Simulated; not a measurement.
## ThSiO4 (I4_1/amd) (48 atoms): geometry optimisation

How does ThSiO4 (I4_1/amd) (48 atoms) relax, and what do bonds, charges and levels look like afterwards?

Method: Kohn-Sham DFT, PBE, norm-conserving pseudopotentials, plane waves.

This is a report of a sequence of runs, with most program output left out.

### Step 1. Starting point

The cell holds 48 atoms: 8 Th, 8 Si and 32 O. Cell: a = 7.148 Å, b = 7.148 Å, c = 12.618 Å, α = 90.0°, β = 90.0°, γ = 90.0°. It derives from ThSiO4 (I4_1/amd), repeated 1×1×2. ThSiO4, space group I4_1/amd, structure from the Crystallography Open Database, 1 x 1 x 2 conventional cells; every coordinate displaced by a Gaussian of 0.02 Å.

What the set-up can't give: Spin–orbit coupling is left out, which matters for the levels of the heavy elements.

### Step 2. Single point at the start

A single point comes first, to see the forces before anything moves.

input.yaml

```yaml
crystal:
  lattice:
    - [7.148, 0.0, 0.0]
    - [0.0, 7.148, 0.0]
    - [0.0, 0.0, 12.618]
  atoms:
    - { symbol: Th, position: [0.99762, 0.99814, 0.99982] }
    - { symbol: Th, position: [0.50182, 0.50605, 0.24893] }
    - { symbol: Th, position: [0.99349, 0.50262, 0.12433] }
    - { symbol: Th, position: [0.49936, 0.00092, 0.37092] }
    - { symbol: Si, position: [0.99668, 0.9966, 0.25198] }
    - { symbol: Si, position: [0.49858, 0.49919, 0.99888] }
    - { symbol: Si, position: [0.99657, 0.50047, 0.37286] }
    - { symbol: Si, position: [0.50115, 0.00035, 0.12332] }
[... 36 atom lines left out ...]
    - { symbol: O, position: [0.50047, 0.67184, 0.92897] }
    - { symbol: O, position: [0.99642, 0.832, 0.6752] }
    - { symbol: O, position: [0.9989, 0.66569, 0.9461] }
    - { symbol: O, position: [0.50195, 0.8273, 0.69637] }
kpoints:
  mp_grid: { grid: [2, 2, 1] }
hamiltonian:
  xc: pbe
  pseudopotentials: { kind: nc, accuracy: standard }
scf:
  occupations: { method: fixed }
output:
  forces: true
```

Launch:

```bash
> dft run input.yaml --threads 8 --pin off --max-ram 15872MiB --backend cpu --events-out ev --progress --plain --runs-dir out
```

Run time: 31 s. Hardware: 8 threads of Arm Neoverse V2, shared host; peak memory 11 GiB; 4 min of CPU time.

The run gave:

| Quantity | Value |
| --- | --- |
| free energy | -53158.8099 eV |
| free energy per atom | -1107.4752 eV/atom |
| SCF cycles | 12 |
| r.m.s. force component | 3.708 eV/Å |
| longest force | 10.31 eV/Å |
| Fermi energy | 9.25 eV |

The r.m.s. force component of 3.7 eV/Å sets the starting point.

Length of the force by element:

| element | coordination | atoms | mean length of the force (eV/Å) | spread | least | most |
| --- | --- | --- | --- | --- | --- | --- |
| O | all | 32 | 7.72 | 1.05 | 5.49 | 10.3 |
| Si | all | 8 | 2.01 | 0.653 | 1.02 | 3.11 |
| Th | all | 8 | 0.617 | 0.173 | 0.354 | 0.861 |

### Step 3. Relaxation

The atoms are relaxed in the fixed cell, aiming at the force tolerance of the input.

input.yaml, as its differences from that of step 2:

```diff
@@ -16 +16,4 @@
   forces: true
+relax:
+  f_tol: 0.03
+  max_steps: 60
```

Elapsed: 1.9 min, on 8 threads; peak memory 11 GiB; 15 min of CPU time.

The steps of the relaxation:

| step | energy less that of the first step (eV) | largest force component (eV/Å) |
| --- | --- | --- |
| 1 | 0.0000 | 7.7445 |
| 2 | -11.1999 | 3.5049 |
| 3 | -15.8944 | 0.2662 |
| 4 | -16.0108 | 0.0138 |
| 5 | -16.0108 | 0.0137 |

The atoms that moved most (Å):

| atom | dx | dy | dz | length |
| --- | --- | --- | --- | --- |
| O24 | -0.018 | -0.061 | 0.184 | 0.195 |
| O12 | 0.036 | -0.028 | -0.181 | 0.186 |
| O15 | 0.050 | 0.000 | 0.179 | 0.185 |
| O33 | -0.028 | 0.047 | -0.173 | 0.181 |
| O14 | 0.004 | -0.078 | 0.163 | 0.181 |
| O10 | 0.024 | -0.059 | -0.163 | 0.175 |
| O47 | 0.018 | 0.084 | 0.150 | 0.173 |
| O13 | -0.010 | 0.044 | 0.165 | 0.171 |

The relaxation changed the energy by -334 meV/atom, and atoms moved by 0.13 Å r.m.s., 0.20 Å at most.

### Step 4. Local order after relaxation

Bonds before and after, by the cutoffs listed below:

| pair | bonds before | bonds after | mean before (Å) | mean after (Å) | spread before (Å) | spread after (Å) |
| --- | --- | --- | --- | --- | --- | --- |
| O-Si | 32 | 32 | 1.512 | 1.644 | 0.018 | 0.000 |
| O-Th | 64 | 64 | 2.506 | 2.413 | 0.056 | 0.045 |

Density 6.68 g/cm³, 13.43 Å³ an atom.

g(r), total and by pair (bins of 0.2 Å):

| r (Å) | total | O-O | O-Si | O-Th | Si-Si | Si-Th | Th-Th |
| --- | --- | --- | --- | --- | --- | --- | --- |
| 1.60 | 2.70 | 0.00 | 12.15 | 0.00 | 0.00 | 0.00 | 0.00 |
| 1.80 | 0.00 | 0.00 | 0.00 | 0.00 | 0.00 | 0.00 | 0.00 |
| 2.00 | 0.00 | 0.00 | 0.00 | 0.00 | 0.00 | 0.00 | 0.00 |
| 2.20 | 0.00 | 0.00 | 0.00 | 0.00 | 0.00 | 0.00 | 0.00 |
| 2.40 | 2.43 | 0.00 | 0.00 | 10.95 | 0.00 | 0.00 | 0.00 |
| 2.60 | 0.56 | 1.25 | 0.00 | 0.00 | 0.00 | 0.00 | 0.00 |
| 2.80 | 1.37 | 3.08 | 0.00 | 0.00 | 0.00 | 0.00 | 0.00 |
| 3.00 | 1.50 | 3.39 | 0.00 | 0.00 | 0.00 | 0.00 | 0.00 |
| 3.20 | 0.35 | 0.00 | 0.00 | 0.00 | 0.00 | 6.35 | 0.00 |
| 3.40 | 1.20 | 1.35 | 2.65 | 0.00 | 0.00 | 0.00 | 0.00 |
| 3.60 | 0.54 | 1.22 | 0.00 | 0.00 | 0.00 | 0.00 | 0.00 |
| 3.80 | 1.22 | 0.55 | 4.38 | 0.00 | 0.00 | 0.00 | 0.00 |
| 4.00 | 0.93 | 0.00 | 0.00 | 0.00 | 8.35 | 8.35 | 8.35 |
| 4.20 | 0.00 | 0.00 | 0.00 | 0.00 | 0.00 | 0.00 | 0.00 |
| 4.40 | 2.22 | 1.64 | 1.72 | 5.00 | 0.00 | 0.00 | 0.00 |
| 4.60 | 1.18 | 1.14 | 0.00 | 3.00 | 0.00 | 0.00 | 0.00 |
| 4.80 | 1.44 | 1.16 | 2.85 | 1.35 | 0.00 | 0.00 | 0.00 |
| 5.00 | 0.36 | 0.19 | 0.00 | 0.00 | 0.00 | 5.05 | 0.00 |
| 5.20 | 1.30 | 1.78 | 0.00 | 2.31 | 0.00 | 0.00 | 0.00 |
| 5.40 | 1.21 | 2.17 | 1.09 | 0.00 | 0.00 | 0.00 | 0.00 |
| 5.60 | 0.23 | 0.00 | 1.05 | 0.00 | 0.00 | 0.00 | 0.00 |
| 5.80 | 0.21 | 0.47 | 0.00 | 0.00 | 0.00 | 0.00 | 0.00 |
| 6.00 | 2.60 | 1.81 | 3.56 | 0.87 | 10.90 | 3.65 | 10.90 |
| 6.20 | 0.74 | 0.42 | 0.00 | 2.51 | 0.00 | 0.00 | 0.00 |
| 6.40 | 1.05 | 1.38 | 1.58 | 0.00 | 1.60 | 0.00 | 1.60 |
| 6.60 | 0.33 | 0.74 | 0.00 | 0.00 | 0.00 | 0.00 | 0.00 |
| 6.80 | 1.07 | 1.37 | 0.68 | 1.40 | 0.00 | 0.00 | 0.00 |
| 7.00 | 0.59 | 0.33 | 2.00 | 0.00 | 0.00 | 0.00 | 0.00 |

Bonds by pair of elements; cutoffs follow the first minimum of g(r), held within bounds set by covalent radii, and pairs that aren't listed don't count as bonded:

| pair A-B | cutoff (Å) | bonds | mean length (Å) | spread (Å) | shortest (Å) | B about A | A about B |
| --- | --- | --- | --- | --- | --- | --- | --- |
| O-Si | 2.02 | 32 | 1.64 | 0 | 1.64 | 1 | 4 |
| O-Th | 3.18 | 64 | 2.41 | 0.045 | 2.37 | 2 | 8 |

How many atoms have how many bonded neighbours:

| element | mean | 3 | 4 | 8 |
| --- | --- | --- | --- | --- |
| O | 3 | 32 | 0 | 0 |
| Si | 4 | 0 | 8 | 0 |
| Th | 8 | 0 | 0 | 8 |

Bond angles, per cent of each kind in bins of 5°:

| angle (°) | O-Th-O | Si-O-Th | O-Si-O | Th-O-Th |
| --- | --- | --- | --- | --- |
| 60–65 | 7.1 | 0.0 | 0.0 | 0.0 |
| 65–70 | 0.0 | 0.0 | 0.0 | 0.0 |
| 70–75 | 14.3 | 0.0 | 0.0 | 0.0 |
| 75–80 | 28.6 | 0.0 | 0.0 | 0.0 |
| 80–85 | 0.0 | 0.0 | 0.0 | 0.0 |
| 85–90 | 0.0 | 0.0 | 0.0 | 0.0 |
| 90–95 | 14.3 | 0.0 | 0.0 | 0.0 |
| 95–100 | 0.0 | 50.0 | 0.0 | 0.0 |
| 100–105 | 0.0 | 0.0 | 33.3 | 0.0 |
| 105–110 | 0.0 | 0.0 | 0.0 | 100.0 |
| 110–115 | 0.0 | 0.0 | 66.7 | 0.0 |
| 115–120 | 0.0 | 0.0 | 0.0 | 0.0 |
| 120–125 | 0.0 | 0.0 | 0.0 | 0.0 |
| 125–130 | 0.0 | 0.0 | 0.0 | 0.0 |
| 130–135 | 14.3 | 0.0 | 0.0 | 0.0 |
| 135–140 | 14.3 | 0.0 | 0.0 | 0.0 |
| 140–145 | 0.0 | 0.0 | 0.0 | 0.0 |
| 145–150 | 0.0 | 0.0 | 0.0 | 0.0 |
| 150–155 | 7.1 | 50.0 | 0.0 | 0.0 |

Bond angles (no mean is given where the spread exceeds 20°):

| angle | count | mean (°) | spread (°) |
| --- | --- | --- | --- |
| O-Th-O | 224 | - | - |
| Si-O-Th | 64 | - | - |
| O-Si-O | 48 | 110 | 6.2 |
| Th-O-Th | 32 | 108 | 0 |

Oxygen atoms by the number of network formers (Si, P, Ge, B, Al, As, Ga) bound to them:

| network formers bound to O | O atoms | per cent |
| --- | --- | --- |
| 0 | 0 | 0 |
| 1 | 32 | 100 |

Network units: each former by its oxygen neighbours and how many of them bridge to another former:

| former | O neighbours | bridging O | atoms |
| --- | --- | --- | --- |
| Si | 4 | 0 | 8 |

Counting bonds as in the table, all O atoms have 3, all Si atoms have 4 and all Th atoms have 8 bonded neighbours. Counting bonds to Si alone, not to Th, 0 % of the oxygens join two of these atoms and 100 % one. The commonest Si unit has 4 oxygens, 0 of them shared with other formers (8 of 8 atoms).

### Step 5. Single point at the relaxed geometry

One more single point at the end of the walk gives the fuller output and checks the residual forces.

input.yaml

```yaml
crystal:
  lattice:
    - [7.148, 0.0, 0.0]
    - [0.0, 7.148, 0.0]
    - [0.0, 0.0, 12.618]
  atoms:
    - { symbol: Th, position: [0.99696, 0.00025, 0.99993] }
    - { symbol: Th, position: [0.50182, 0.4995, 0.24994] }
    - { symbol: Th, position: [0.00185, 0.50025, 0.12493] }
    - { symbol: Th, position: [0.49679, 0.99955, 0.37496] }
    [... 38 atom lines left out ...]
    - { symbol: O, position: [0.31991, 0.99963, 0.54187] }
    - { symbol: O, position: [0.17886, 0.50028, 0.79187] }
    - { symbol: O, position: [0.50164, 0.67673, 0.91691] }
    - { symbol: O, position: [0.99725, 0.82311, 0.66685] }
    - { symbol: O, position: [0.00146, 0.67741, 0.95801] }
    - { symbol: O, position: [0.49738, 0.82242, 0.70801] }
kpoints:
  mp_grid: { grid: [2, 2, 1] }
hamiltonian:
  xc: pbe
  pseudopotentials: { kind: nc, accuracy: standard }
scf:
  occupations: { method: fixed }
output:
  forces: true
  stress: true
  populations: true
  dos:
    method: { smearing: { sigma: 0.08 } }
    de: 0.1
    projected: { site_lists: { O: [O], Si: [Si], Th: [Th] } }
  eigenvalues: true
  write_density: true
  write_potential: true
  volumetric_format: npy
```

Run time: 56 s. Hardware: 8 threads; peak memory 11 GiB; 7.3 min of CPU time.

The run gave:

| Quantity | Value |
| --- | --- |
| free energy | -53174.8206 eV |
| free energy per atom | -1107.8088 eV/atom |
| SCF cycles | 12 |
| pressure | 3.21 GPa |
| r.m.s. force component | 0.00502 eV/Å |
| longest force | 0.01524 eV/Å |
| Fermi energy | 8.954 eV |
| gap (highest filled to lowest empty level) | 5.036 eV |
| spilling of the projection | 0.00535 |

Löwdin charges by element (they lack the spilled electrons, 0.045 e an atom on average):

| element | coordination | atoms | mean charge (e) | spread | least | most |
| --- | --- | --- | --- | --- | --- | --- |
| O | all | 32 | -0.675 | 1.0e-4 | -0.675 | -0.675 |
| Si | all | 8 | 1.71 | 0 | 1.71 | 1.71 |
| Th | all | 8 | 1.26 | 1.0e-4 | 1.26 | 1.26 |

States in the cell by windows of 1 eV, zero at the Fermi level; the larger projections on atomic orbitals stand beside the total:

| from (eV) | to (eV) | total | O p | Th d | Th p |
| --- | --- | --- | --- | --- | --- |
| -14 | -13 | 24.0 | 2.0 | 0.1 | 16.8 |
| -13 | -12 | 2.9 | 0.1 | 0.0 | 2.0 |
| -12 | -7 | 0.0 | 0.0 | 0.0 | 0.0 |
| -7 | -6 | 5.6 | 3.6 | 0.6 | 0.0 |
| -6 | -5 | 10.0 | 6.3 | 0.3 | 0.4 |
| -5 | -4 | 17.4 | 12.1 | 2.0 | 0.2 |
| -4 | -3 | 29.2 | 21.2 | 1.9 | 0.7 |
| -3 | -2 | 33.0 | 26.4 | 3.4 | 0.5 |
| -2 | -1 | 53.5 | 46.5 | 2.3 | 1.2 |
| -1 | 0 | 41.4 | 38.1 | 0.6 | 0.7 |
| 0 | 1 | 1.9 | 1.8 | 0.0 | 0.1 |
| 1 | 4 | 0.0 | 0.0 | 0.0 | 0.0 |
| 4 | 5 | 0.1 | 0.0 | 0.0 | 0.0 |

The curve was stored every 0.10 eV, coarse against its broadening of 0.08 eV, so these counts are rough.

With fixed occupations the program's Fermi level is the highest filled level; weight inside the gap is the broadening of levels at its edges.

Between -26 and -14 eV lie 85 more states.

The stored curve holds about 304 of the 400 electrons; the rest, give or take the few that broadening carries across the Fermi level, lie in deeper levels below its range.

The levels nearest the highest filled one (over half full), pooled over k-points and spins:

| level less the highest filled one (eV) | occupation |
| --- | --- |
| -0.0661 | 2 |
| -0.0579 | 2 |
| -4.0e-4 | 2 |
| -3.0e-4 | 2 |
| -2.0e-4 | 2 |
| 0 | 2 |
| 5.04 | 0 |
| 5.06 | 0 |
| 5.06 | 0 |
| 5.14 | 0 |
| 5.14 | 0 |
| 5.14 | 0 |

Valence density in the ac plane at fractional y = 0.000, with atoms of Th and Si and O within 0.2 Å of it. It is the smooth field of the valence electrons, not physical close to the nuclei.

Ten even steps from '_' (0.0 e/Å³) to '@' (7.5 e/Å³), each cell a mean:
```
%%%%::____________________________..++@@
::..____________::++**--..__________..::
____......____..##%%++@@--____......____
__..==****::__..++@@%%%%::__..++****::__
__..--++++..____..::::..______--++==::__
______..__________________________..____
________________________________________
________________________________________
________________________________________
__________..::....______..::..__________
**--..__..++****::____..==****::____::++
++@@--____--++==..______--++++..__..##%%
%%%%::____________________________..++@@
::..____________::++**--..__________..::
____......____..##%%++@@--____......____
__..==****::__..++@@%%%%::__..++****::__
__..--++++..____..::::..______--++==::__
______..__________________________..____
________________________________________
________________________________________
________________________________________
__________..::....______..::..__________
**--..__..++****::____..==****::____::++
++@@--____--++==..______--++++..__..##%%
```
Columns run along a (7.1 Å), rows up along c (12.6 Å). Atoms in or near the plane, at fractional coordinates: Th at (0.00, 0.00), Th at (0.50, 0.37), Si at (0.00, 0.25), Si at (0.50, 0.12), O at (0.67, 0.04), O at (0.82, 0.33), O at (0.17, 0.33), O at (0.32, 0.04), Th at (0.00, 0.50), Th at (0.50, 0.87), Si at (0.00, 0.75), Si at (0.50, 0.62), O at (0.67, 0.54), O at (0.82, 0.83) and more.

Electrostatic potential energy in the ac plane at fractional y = 0.000, with atoms of Th and Si and O within 0.2 Å of it. With pseudopotentials it is smooth inside the atoms' cores, unlike the true potential.

Ten even steps from '_' (-106 eV) to '@' (15 eV), each cell a mean:
```
::..**%%@@@@@@@@@@%%%%%%@@@@@@@@@@##--..
++##%%@@@@@@@@%%**--::++##@@@@@@@@@@##**
@@@@@@@@@@@@@@##..--**__++%%@@@@@@@@@@@@
@@@@##--==%%@@##--..::..**%%@@**--++%%@@
##%%##++**@@@@@@##**++##%%@@@@##++**%%##
==**%%@@@@@@@@@@@@@@@@@@@@@@@@@@@@%%##++
++**%%@@@@@@@@@@@@@@@@@@@@@@@@@@@@@@##++
%%%%@@@@@@@@@@@@%%####%%@@@@@@@@@@@@@@%%
@@@@@@@@@@@@@@%%##++==**%%@@@@@@@@@@@@@@
%%%%@@@@@@@@%%%%##++++**%%%%@@@@@@@@@@%%
::++##@@@@**--++%%%%%%%%**--==%%@@%%**--
**__++%%@@##++**@@@@@@@@%%++**@@@@##..--
::..**%%@@@@@@@@@@%%%%%%@@@@@@@@@@##--..
++##%%@@@@@@@@%%**--::++##@@@@@@@@@@##**
@@@@@@@@@@@@@@##..--**__++%%@@@@@@@@@@@@
@@@@##--==%%@@##--..::..**%%@@**--++%%@@
##%%##++**@@@@@@##**++##%%@@@@##++**%%##
==**%%@@@@@@@@@@@@@@@@@@@@@@@@@@@@%%##++
++**%%@@@@@@@@@@@@@@@@@@@@@@@@@@@@@@##++
%%%%@@@@@@@@@@@@%%####%%@@@@@@@@@@@@@@%%
@@@@@@@@@@@@@@%%##++==**%%@@@@@@@@@@@@@@
%%%%@@@@@@@@%%%%##++++**%%%%@@@@@@@@@@%%
::++##@@@@**--++%%%%%%%%**--==%%@@%%**--
**__++%%@@##++**@@@@@@@@%%++**@@@@##..--
```
Columns run along a (7.1 Å; values clipped at the 3rd and 97th percentile), rows up along c (12.6 Å). Atoms in or near the plane, at fractional coordinates: Th at (0.00, 0.00), Th at (0.50, 0.37), Si at (0.00, 0.25), Si at (0.50, 0.12), O at (0.67, 0.04), O at (0.82, 0.33), O at (0.17, 0.33), O at (0.32, 0.04), Th at (0.00, 0.50), Th at (0.50, 0.87), Si at (0.00, 0.75), Si at (0.50, 0.62), O at (0.67, 0.54), O at (0.82, 0.83) and more.

Mean Löwdin charges: O -0.68, Si +1.71, Th +1.26 e (they miss 0.53 % of the electrons, so they add up to more than the cell's charge).

A closer look about O47, picked at random: 17 atoms, nearest first, numbered in the order of the input, with positions taken from that point.

| atom | x | y | z | distance (Å) | bonds | Löwdin charge (e) |
| --- | --- | --- | --- | --- | --- | --- |
| O47 | 0.00 | 0.00 | 0.00 | 0.00 | 3 | -0.68 |
| Si31 | 0.00 | -1.27 | -1.05 | 1.64 | 4 | 1.71 |
| Th1 | -0.03 | 2.31 | 0.53 | 2.37 | 8 | 1.26 |
| Th3 | 0.00 | -1.27 | 2.11 | 2.46 | 8 | 1.26 |
| O38 | 0.00 | -2.53 | 0.00 | 2.53 | 3 | -0.68 |
| O35 | -1.27 | -1.27 | -2.10 | 2.76 | 3 | -0.68 |
| O44 | 1.27 | -1.27 | -2.10 | 2.76 | 3 | -0.68 |
| O22 | -0.03 | 1.04 | 2.64 | 2.83 | 3 | -0.68 |
| O41 | 1.24 | 2.31 | -1.58 | 3.06 | 3 | -0.68 |
| O15 | -2.31 | -1.27 | 1.58 | 3.07 | 3 | -0.68 |
| O18 | 2.31 | -1.27 | 1.58 | 3.07 | 3 | -0.68 |
| O40 | -1.30 | 2.31 | -1.58 | 3.08 | 3 | -0.68 |
| O19 | 2.28 | 2.30 | 1.06 | 3.41 | 3 | -0.68 |
| O12 | -2.34 | 2.30 | 1.06 | 3.45 | 3 | -0.68 |
| Si29 | -0.03 | 2.31 | -2.63 | 3.50 | 4 | 1.71 |
| O45 | -3.57 | 0.00 | -0.52 | 3.61 | 3 | -0.68 |
| O45 | 3.58 | 0.00 | -0.52 | 3.61 | 3 | -0.68 |

The column of bonds counts only the pairs O-Si within 2.02 Å, O-Th within 3.18 Å; other neighbours, such as metal atoms beside each other in a compound, aren't counted, and periodic images can show an atom twice.

### Step 6. Summary of results

```
energy change in the relaxation                  : -333.6 meV/atom
r.m.s. displacement                              : 0.13 Å
largest displacement                             : 0.195 Å
free energy per atom                             : -1107.8088 eV/atom
density                                          : 6.679 g/cm³
pressure                                         : 3.21 GPa
r.m.s. force component                           : 0.00502 eV/Å
gap (highest filled to lowest empty level) : 5.036 eV
wall time of the 3 DFT runs                      : 3.4 min
```

In words: Relaxation lowers the energy by 334 meV/atom and moves atoms by 0.13 Å r.m.s.; the r.m.s. force component goes from 3.7 to 0.0050 eV/Å. By the final cutoffs no bond was broken or made. First to last step the energy falls by 16.011 eV; the largest move, 0.20 Å, is that of O24. The O-Si bonds change most in mean length: from 1.512 Å (spread 0.018) to 1.644 Å (spread 0.000). Counting bonds as in the table, all O atoms have 3, all Si atoms have 4 and all Th atoms have 8 bonded neighbours. Counting bonds to Si alone, not to Th, 0 % of the oxygens join two of these atoms and 100 % one. Between filled and empty levels lie 5.04 eV on the run's k-points; the mesh holds the band edges only if they fold onto it, so the gap at this level can be narrower or closed.

Caveats: Forces of over 1 eV/Å at the start, largest on O, show that the listed positions lie far from a minimum at this level. The pressure of 3.2 GPa shows the cell to be compressed for this functional.

[Logs are printed without paths, hosts, clocks, repeated set-up lines and the standing remarks that a program may print on its own settings, such as how far it seeks lower states.]

[Hosts, paths, dates, database ids (printed as entryN), source tags and the programs' standing remarks are cut or masked in the printed files.]
